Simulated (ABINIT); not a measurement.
# Beyond one shot: SnSe2 (P-3m1), part 3 of 3

Wanted: G0W0 and self-consistent gaps of SnSe2 (P-3m1), with the cost of the cycles.

ABINIT 10.8.3; PBE and many-body steps on it, plane waves. Known limits of the many-body steps: not at the basis limit; no spin-orbit coupling; coarse k mesh.

So far. Step 11 (QSGW, cycle 3): Against the cycle before, the gap moves by +0.023 eV.

## 14. QSGW, cycle 4

This step: QSGW on PBE, plane waves, norm-conserving pseudopotentials.

run.abi reads:

```
acell 3*1.0 Angstrom
rprim 
  3.810999999987 0.000000000003 0.000000000000
  -1.905499999996 3.300422813810 0.000000000000
  0.000000000000 0.000000000000 6.136000000000
ntypat 2
znucl 50 34
natom 3
typat 1 2 2
xred 
  0.000000000000 0.000000000000 0.000000000000
  0.333333333333 0.666666666667 0.249000000000
  0.666666666667 0.333333333333 0.751000000000
pp_dirpath "pseudos"
pseudos "Sn.upf, Se.upf"
ecut 48
ngkpt 3 3 2
nshiftk 1
shiftk 0 0 0
kptopt 1
chksymbreak 0
istwfk *1
occopt 1
irdwfk 1
optdriver 4
nband 124
gwcalctyp 28
ecutsigx 48
symsigma 0
nkptgw 6
kptgw 
  0.0000000000 0.0000000000 0.0000000000
  0.3333333333 0.0000000000 0.0000000000
  0.3333333333 0.3333333333 0.0000000000
  0.0000000000 0.0000000000 0.5000000000
  0.3333333333 0.0000000000 0.5000000000
  0.3333333333 0.3333333333 0.5000000000
bdgw 
  30 51
  30 51
  30 51
  30 51
  30 51
  30 51
ecuteps 4
irdscr 1
ppmodel 1
irdqps 1
rhoqpmix 0.3
indata_prefix "in"
outdata_prefix "out"
tmpdata_prefix "tmp"
```

Command:

```bash
OMP_NUM_THREADS=1 mpirun -n 4 abinit run.abi > log
```

Numbers of over 12 decimals in the logs are rounded to 6 here.

The log of the run:

```text
.Version 10.8.3 of ABINIT. v10.8.2 released Aug 2026.

 Symmetries : space group P-3 m 1 (#164); Bravais hP (primitive hexag.)
[... echo of the input left out ...]
== DATASET  1 ==================================================================
-   mpi_nproc: 4, omp_nthreads: 1 (-1 if OMP is not activated)

--- !DatasetInfo
iteration_state: {dtset: 1, }
dimensions: {natom: 3, nkpt: 6, mband: 124, nsppol: 1, nspinor: 1, nspden: 1, mpw: 8305, }
cutoff_energies: {ecut:  48.0, pawecutdg:  -1.0, }
[...]
.  kptgw no:  4; Maximum DeltaE = (   0.012   0.006) for band index:  1
.  kptgw no:  5; Maximum DeltaE = (   0.007   0.003) for band index:  2
.  kptgw no:  6; Maximum DeltaE = (  -0.016  -0.000) for band index: 10

== END DATASET(S) ==============================================================
================================================================================

 -outvars: echo values of variables after computation  --------
           etotal      0.0000000000E+00
            nband         124
             nkpt           6
          spgroup         164
 [... the other variables as echoed above ...]

 Calculation completed.
```

The job ended after 3.2 min (4 MPI ranks of Arm Neoverse N1, shared host; peak memory 2.5 GiB; 13 min of CPU time).

This step gave:

- quasiparticle gap on the mesh: 1.801 eV
- gap of the density functional on the mesh: 1.100 eV
- k of the valence top: 0, 0, 0
- k of the conduction bottom: 0, 0, 0
- least direct quasiparticle gap on the computed points: 1.801 eV

Against the cycle before, the gap moves by +0.017 eV.

## 15. Screening, 3×3×2 mesh, 124 bands, screening to 108.8 eV

This step: RPA screening on PBE, plane waves, norm-conserving pseudopotentials.

run.abi reads:

```
acell 3*1.0 Angstrom
rprim 
  3.810999999987 0.000000000003 0.000000000000
  -1.905499999996 3.300422813810 0.000000000000
  0.000000000000 0.000000000000 6.136000000000
ntypat 2
znucl 50 34
natom 3
typat 1 2 2
xred 
  0.000000000000 0.000000000000 0.000000000000
  0.333333333333 0.666666666667 0.249000000000
  0.666666666667 0.333333333333 0.751000000000
pp_dirpath "pseudos"
pseudos "Sn.upf, Se.upf"
ecut 48
ngkpt 3 3 2
nshiftk 1
shiftk 0 0 0
kptopt 1
chksymbreak 0
istwfk *1
occopt 1
irdwfk 1
optdriver 3
nband 124
ecuteps 4
inclvkb 2
awtr 1
symchi 1
gwcalctyp 28
mbpt_sciss 0.847 eV
nqptdm 1
qptdm 
  0 0 0
indata_prefix "in"
outdata_prefix "out"
tmpdata_prefix "tmp"
```

The log of the run:

```text
.Version 10.8.3 of ABINIT. v10.8.2 released Aug 2026.

 Symmetries : space group P-3 m 1 (#164); Bravais hP (primitive hexag.)
[... echo of the input left out ...]
== DATASET  1 ==================================================================
-   mpi_nproc: 4, omp_nthreads: 1 (-1 if OMP is not activated)

--- !DatasetInfo
iteration_state: {dtset: 1, }
dimensions: {natom: 3, nkpt: 6, mband: 124, nsppol: 1, nspinor: 1, nspden: 1, mpw: 8305, }
cutoff_energies: {ecut:  48.0, pawecutdg:  -1.0, }
[...]
[... chi0 elements left out ...]
 For q-point:  0.000010 0.000020 0.000030
  dielectric constant =  14.9648
  dielectric constant without local fields =  16.8520

  Average fulfillment of the sum rule on Im[epsilon] for q-point    1 :     36.19  [%]
[... wings left out ...]
== END DATASET(S) ==============================================================
================================================================================

 -outvars: echo values of variables after computation  --------
           etotal      0.0000000000E+00
            nband         124
             nkpt           6
          spgroup         164
 [... the other variables as echoed above ...]

 Calculation completed.
```

The job ended after 38 s (4 MPI ranks; peak memory 1.2 GiB; 2.6 min of CPU time).

Numbers from this step:

```
ε∞ with local fields, on this mesh, along the program's q direction : 14.96
the same without local fields                                       : 16.85
plasma frequency                                                    : 35.36 eV
plane waves in the screening matrix                                 : 197
```

This screening uses the functional's bands under a rigid shift, the mean opening of the cycle before.

## 16. Screening, 3×3×2 mesh, 124 bands, screening to 108.8 eV

This step: RPA screening on PBE from quasiparticle energies and orbitals, plane waves, norm-conserving pseudopotentials.

run.abi, as its differences from that of step 15:

```diff
@@ -30,7 +30,11 @@
 symchi 1
+irdqps 1
 gwcalctyp 28
-mbpt_sciss 0.847 eV
-nqptdm 1
+nqptdm 5
 qptdm 
-  0 0 0
+  0.3333333333 0.0000000000 0.0000000000
+  0.3333333333 0.3333333333 0.0000000000
+  0.0000000000 0.0000000000 0.5000000000
+  0.3333333333 0.0000000000 0.5000000000
+  0.3333333333 0.3333333333 0.5000000000
 indata_prefix "in"
```

mrgscr.stdin reads:

```
2
merged
q0_SCR
out_SCR
1
```

Command:

```bash
OMP_NUM_THREADS=1 mpirun -n 4 abinit run.abi > log; mrgscr < mrgscr.stdin
```

The log of the run:

```text
.Version 10.8.3 of ABINIT. v10.8.2 released Aug 2026.

 Symmetries : space group P-3 m 1 (#164); Bravais hP (primitive hexag.)
[... echo of the input left out ...]
== DATASET  1 ==================================================================
-   mpi_nproc: 4, omp_nthreads: 1 (-1 if OMP is not activated)

--- !DatasetInfo
iteration_state: {dtset: 1, }
dimensions: {natom: 3, nkpt: 6, mband: 124, nsppol: 1, nspinor: 1, nspden: 1, mpw: 8305, }
cutoff_energies: {ecut:  48.0, pawecutdg:  -1.0, }
[...]
q-point number  1        q = ( 0.333333, 0.000000, 0.000000) [r.l.u.]
--------------------------------------------------------------------------------
[... chi0 elements left out ...]
  Average fulfillment of the sum rule on Im[epsilon] for q-point    2 :     39.37  [%]

--------------------------------------------------------------------------------
  q-point number  2        q = ( 0.333333, 0.333333, 0.000000) [r.l.u.]
--------------------------------------------------------------------------------
[... chi0 elements left out ...]
  Average fulfillment of the sum rule on Im[epsilon] for q-point    3 :     37.62  [%]

 [... 3 further q-points ...]
```

Wall time 44 s (4 MPI ranks); peak memory 1.1 GiB.

Numbers from this step:

* plasma frequency: 35.36 eV
* plane waves in the screening matrix: 197

This screening reads the quasiparticle levels of the cycle before.

## 17. QSGW, cycle 5

This step: QSGW on PBE, plane waves, norm-conserving pseudopotentials.

run.abi, as its differences from that of step 16:

```diff
@@ -24,12 +24,10 @@
 irdwfk 1
-optdriver 3
+optdriver 4
 nband 124
-ecuteps 4
-inclvkb 2
-awtr 1
-symchi 1
-irdqps 1
 gwcalctyp 28
-nqptdm 5
-qptdm 
+ecutsigx 48
+symsigma 0
+nkptgw 6
+kptgw 
+  0.0000000000 0.0000000000 0.0000000000
   0.3333333333 0.0000000000 0.0000000000
@@ -39,2 +37,14 @@
   0.3333333333 0.3333333333 0.5000000000
+bdgw 
+  30 51
+  30 51
+  30 51
+  30 51
+  30 51
+  30 51
+ecuteps 4
+irdscr 1
+ppmodel 1
+irdqps 1
+rhoqpmix 0.3
 indata_prefix "in"
```

Command:

```bash
OMP_NUM_THREADS=1 mpirun -n 4 abinit run.abi > log
```

The log of the run:

```text
.Version 10.8.3 of ABINIT. v10.8.2 released Aug 2026.

 Symmetries : space group P-3 m 1 (#164); Bravais hP (primitive hexag.)
[... echo of the input left out ...]
== DATASET  1 ==================================================================
-   mpi_nproc: 4, omp_nthreads: 1 (-1 if OMP is not activated)

--- !DatasetInfo
iteration_state: {dtset: 1, }
dimensions: {natom: 3, nkpt: 6, mband: 124, nsppol: 1, nspinor: 1, nspden: 1, mpw: 8305, }
cutoff_energies: {ecut:  48.0, pawecutdg:  -1.0, }
[...]
.  kptgw no:  4; Maximum DeltaE = (   0.008   0.006) for band index:  1
.  kptgw no:  5; Maximum DeltaE = (   0.014   0.000) for band index: 22
.  kptgw no:  6; Maximum DeltaE = (  -0.007   0.000) for band index: 10

== END DATASET(S) ==============================================================
================================================================================

 -outvars: echo values of variables after computation  --------
           etotal      0.0000000000E+00
            nband         124
             nkpt           6
          spgroup         164
 [... the other variables as echoed above ...]

 Calculation completed.
```

It took 3.2 min on 4 MPI ranks; peak memory 2.5 GiB.

Numbers from this step:

```
quasiparticle gap on the mesh                         : 1.817 eV
gap of the density functional on the mesh             : 1.100 eV
k of the valence top                                  : 0, 0, 0
k of the conduction bottom                            : 0, 0, 0
least direct quasiparticle gap on the computed points : 1.817 eV
```

Against the cycle before, the gap moves by +0.016 eV.

## 18. Screening, 3×3×2 mesh, 124 bands, screening to 108.8 eV

This step: RPA screening on PBE, plane waves, norm-conserving pseudopotentials.

run.abi reads:

```
acell 3*1.0 Angstrom
rprim 
  3.810999999987 0.000000000003 0.000000000000
  -1.905499999996 3.300422813810 0.000000000000
  0.000000000000 0.000000000000 6.136000000000
ntypat 2
znucl 50 34
natom 3
typat 1 2 2
xred 
  0.000000000000 0.000000000000 0.000000000000
  0.333333333333 0.666666666667 0.249000000000
  0.666666666667 0.333333333333 0.751000000000
pp_dirpath "pseudos"
pseudos "Sn.upf, Se.upf"
ecut 48
ngkpt 3 3 2
nshiftk 1
shiftk 0 0 0
kptopt 1
chksymbreak 0
istwfk *1
occopt 1
irdwfk 1
optdriver 3
nband 124
ecuteps 4
inclvkb 2
awtr 1
symchi 1
gwcalctyp 28
mbpt_sciss 0.858 eV
nqptdm 1
qptdm 
  0 0 0
indata_prefix "in"
outdata_prefix "out"
tmpdata_prefix "tmp"
```

The log of the run:

```text
.Version 10.8.3 of ABINIT. v10.8.2 released Aug 2026.

 Symmetries : space group P-3 m 1 (#164); Bravais hP (primitive hexag.)
[... echo of the input left out ...]
== DATASET  1 ==================================================================
-   mpi_nproc: 4, omp_nthreads: 1 (-1 if OMP is not activated)

--- !DatasetInfo
iteration_state: {dtset: 1, }
dimensions: {natom: 3, nkpt: 6, mband: 124, nsppol: 1, nspinor: 1, nspden: 1, mpw: 8305, }
cutoff_energies: {ecut:  48.0, pawecutdg:  -1.0, }
[...]
[... chi0 elements left out ...]
 For q-point:  0.000010 0.000020 0.000030
  dielectric constant =  14.9232
  dielectric constant without local fields =  16.8030

  Average fulfillment of the sum rule on Im[epsilon] for q-point    1 :     36.21  [%]
[... wings left out ...]
== END DATASET(S) ==============================================================
================================================================================

 -outvars: echo values of variables after computation  --------
           etotal      0.0000000000E+00
            nband         124
             nkpt           6
          spgroup         164
 [... the other variables as echoed above ...]

 Calculation completed.
```

Wall time 39 s (4 MPI ranks); peak memory 1.2 GiB.

This step gave:

```
ε∞ with local fields, on this mesh, along the program's q direction : 14.92
the same without local fields                                       : 16.80
plasma frequency                                                    : 35.36 eV
plane waves in the screening matrix                                 : 197
```

This screening uses the functional's bands under a rigid shift, the mean opening of the cycle before.

## 19. Screening, 3×3×2 mesh, 124 bands, screening to 108.8 eV

This step: RPA screening on PBE from quasiparticle energies and orbitals, plane waves, norm-conserving pseudopotentials.

run.abi, as its differences from that of step 18:

```diff
@@ -30,7 +30,11 @@
 symchi 1
+irdqps 1
 gwcalctyp 28
-mbpt_sciss 0.858 eV
-nqptdm 1
+nqptdm 5
 qptdm 
-  0 0 0
+  0.3333333333 0.0000000000 0.0000000000
+  0.3333333333 0.3333333333 0.0000000000
+  0.0000000000 0.0000000000 0.5000000000
+  0.3333333333 0.0000000000 0.5000000000
+  0.3333333333 0.3333333333 0.5000000000
 indata_prefix "in"
```

mrgscr.stdin is that of step 16.

Command:

```bash
OMP_NUM_THREADS=1 mpirun -n 4 abinit run.abi > log; mrgscr < mrgscr.stdin
```

The log of the run:

```text
.Version 10.8.3 of ABINIT. v10.8.2 released Aug 2026.

 Symmetries : space group P-3 m 1 (#164); Bravais hP (primitive hexag.)
[... echo of the input left out ...]
== DATASET  1 ==================================================================
-   mpi_nproc: 4, omp_nthreads: 1 (-1 if OMP is not activated)

--- !DatasetInfo
iteration_state: {dtset: 1, }
dimensions: {natom: 3, nkpt: 6, mband: 124, nsppol: 1, nspinor: 1, nspden: 1, mpw: 8305, }
cutoff_energies: {ecut:  48.0, pawecutdg:  -1.0, }
[...]
q-point number  1        q = ( 0.333333, 0.000000, 0.000000) [r.l.u.]
--------------------------------------------------------------------------------
[... chi0 elements left out ...]
  Average fulfillment of the sum rule on Im[epsilon] for q-point    2 :     39.37  [%]

--------------------------------------------------------------------------------
  q-point number  2        q = ( 0.333333, 0.333333, 0.000000) [r.l.u.]
--------------------------------------------------------------------------------
[... chi0 elements left out ...]
  Average fulfillment of the sum rule on Im[epsilon] for q-point    3 :     37.62  [%]

 [... 3 further q-points ...]
```

Wall time 45 s (4 MPI ranks); peak memory 1.1 GiB.

Numbers from this step:

| Quantity | Value |
| --- | --- |
| plasma frequency | 35.36 eV |
| plane waves in the screening matrix | 197 |

This screening reads the quasiparticle levels of the cycle before.

## 20. QSGW, cycle 6

This step: QSGW on PBE, plane waves, norm-conserving pseudopotentials.

run.abi, as its differences from that of step 19:

```diff
@@ -24,12 +24,10 @@
 irdwfk 1
-optdriver 3
+optdriver 4
 nband 124
-ecuteps 4
-inclvkb 2
-awtr 1
-symchi 1
-irdqps 1
 gwcalctyp 28
-nqptdm 5
-qptdm 
+ecutsigx 48
+symsigma 0
+nkptgw 6
+kptgw 
+  0.0000000000 0.0000000000 0.0000000000
   0.3333333333 0.0000000000 0.0000000000
@@ -39,2 +37,14 @@
   0.3333333333 0.3333333333 0.5000000000
+bdgw 
+  30 51
+  30 51
+  30 51
+  30 51
+  30 51
+  30 51
+ecuteps 4
+irdscr 1
+ppmodel 1
+irdqps 1
+rhoqpmix 0.3
 indata_prefix "in"
```

Command:

```bash
OMP_NUM_THREADS=1 mpirun -n 4 abinit run.abi > log
```

The log of the run:

```text
.Version 10.8.3 of ABINIT. v10.8.2 released Aug 2026.

 Symmetries : space group P-3 m 1 (#164); Bravais hP (primitive hexag.)
[... echo of the input left out ...]
== DATASET  1 ==================================================================
-   mpi_nproc: 4, omp_nthreads: 1 (-1 if OMP is not activated)

--- !DatasetInfo
iteration_state: {dtset: 1, }
dimensions: {natom: 3, nkpt: 6, mband: 124, nsppol: 1, nspinor: 1, nspden: 1, mpw: 8305, }
cutoff_energies: {ecut:  48.0, pawecutdg:  -1.0, }
[...]
.  kptgw no:  4; Maximum DeltaE = (   0.001   0.006) for band index:  1
.  kptgw no:  5; Maximum DeltaE = (   0.003  -0.000) for band index: 22
.  kptgw no:  6; Maximum DeltaE = (   0.002  -0.003) for band index: 21

== END DATASET(S) ==============================================================
================================================================================

 -outvars: echo values of variables after computation  --------
           etotal      0.0000000000E+00
            nband         124
             nkpt           6
          spgroup         164
 [... the other variables as echoed above ...]

 Calculation completed.
```

Run time: 3.2 min. Hardware: 4 MPI ranks; peak memory 2.5 GiB; 13 min of CPU time.

This step gave:

* quasiparticle gap on the mesh: 1.821 eV
* gap of the density functional on the mesh: 1.100 eV
* k of the valence top: 0, 0, 0
* k of the conduction bottom: 0, 0, 0
* least direct quasiparticle gap on the computed points: 1.821 eV

Against the cycle before, the gap moves by +0.004 eV.

## 21. Side by side

Times are wall times on 4 MPI ranks of Arm Neoverse N1, shared host, good to a factor of about two. A run's time includes the screening step that it read.

```csv
run,mesh,bands,screening cutoff (eV),DFT gap (eV),gap on the mesh (eV),direct (eV),ε∞ used,time
G0W0,3×3×2,124,108.8,1.100,1.672,1.672,19.52,89 s
"QSGW, cycle 1",3×3×2,124,108.8,1.100,1.776,1.776,19.52,4.6 min
"QSGW, cycle 2",3×3×2,124,108.8,1.100,1.761,1.761,15.13,4.6 min
"QSGW, cycle 3",3×3×2,124,108.8,1.100,1.784,1.784,15.08,4.6 min
"QSGW, cycle 4",3×3×2,124,108.8,1.100,1.801,1.801,15.01,4.6 min
"QSGW, cycle 5",3×3×2,124,108.8,1.100,1.817,1.817,14.96,4.6 min
"QSGW, cycle 6",3×3×2,124,108.8,1.100,1.821,1.821,14.92,4.6 min
```

## 22. Outcome

| Item | Value |
| --- | --- |
| G0W0 | 1.672 eV |
| QSGW, cycle 1 | 1.776 eV |
| QSGW, cycle 2 | 1.761 eV |
| QSGW, cycle 3 | 1.784 eV |
| QSGW, cycle 4 | 1.801 eV |
| QSGW, cycle 5 | 1.817 eV |
| QSGW, cycle 6 | 1.821 eV |
| known limits | not at the basis limit; no spin-orbit coupling; coarse k mesh |

**Reading.** Only the bands that the input lists are updated; the others, empty or deep, keep the functional's energies or take a rigid shift. QSGW ends at 1.82 eV, +0.15 eV from G0W0, after 6 cycles that took 26 min beside the first screening; the last moved the gap by 0.004 eV. Against experiment, by QSGW, cycle 6: the gap of 1.82 eV lies +0.61 eV from the measured 1.21 ± 0.04 eV (electronic, 77.6 K, 2018); the gap of 1.82 eV lies +0.82 eV from the measured 1 eV (indirect, quoted 2018); the direct gap of 1.82 eV lies +0.61 eV from the measured 1.207 eV (exciton, 300 K, 2021). An exciton line or allowed optical edge lies below the quasiparticle gap by the binding energy; a forbidden edge can push the onset above it. These are gaps on the mesh, at modest bands and cutoff. The calculation has static nuclei and no excitons; a measured gap holds zero-point and thermal motion, which mostly lowers it. Bands and cutoff are finite, so the gap is not at the basis limit. The miss can reach some tenths of an eV and take either sign; the mesh is an error of its own. A denser mesh or path gives a starting gap of 0.72 eV: the GW mesh misses a band edge, so its gaps are not the fundamental one. The 3×3×2 mesh is coarse for this cell, which bears on the long-range parts of exchange and screening. In the updated screening the q = 0 part is built from Kohn-Sham bands under a rigid shift, the other q from the quasiparticle levels. The many-body steps are scalar-relativistic: spin-orbit coupling is not in them.

[Paths, hosts, dates, memory and timing lines, banners, echoed tables and standing remarks are left out of the program output.]

[Logs are printed without paths, hosts, clocks, repeated set-up lines and the standing remarks that a program may print on its own settings, such as how far it seeks lower states.]

[Runs of the session that timed out or met a known fault of the program may be left out.]

[Hosts, paths, dates, database ids (printed as entryN), source tags and the programs' standing remarks are cut or masked in the printed files.]

[G0W0 gaps are taken among the corrected bands and points alone; a level outside them can change the order at an edge.]

[Where the unnamed code stands beside ABINIT at settings called matched, ABINIT's density can come from a denser mesh and the files from another edition; pairs whose starting gaps differed by over 0.03 eV were left out, so agreement reads better than it is.]
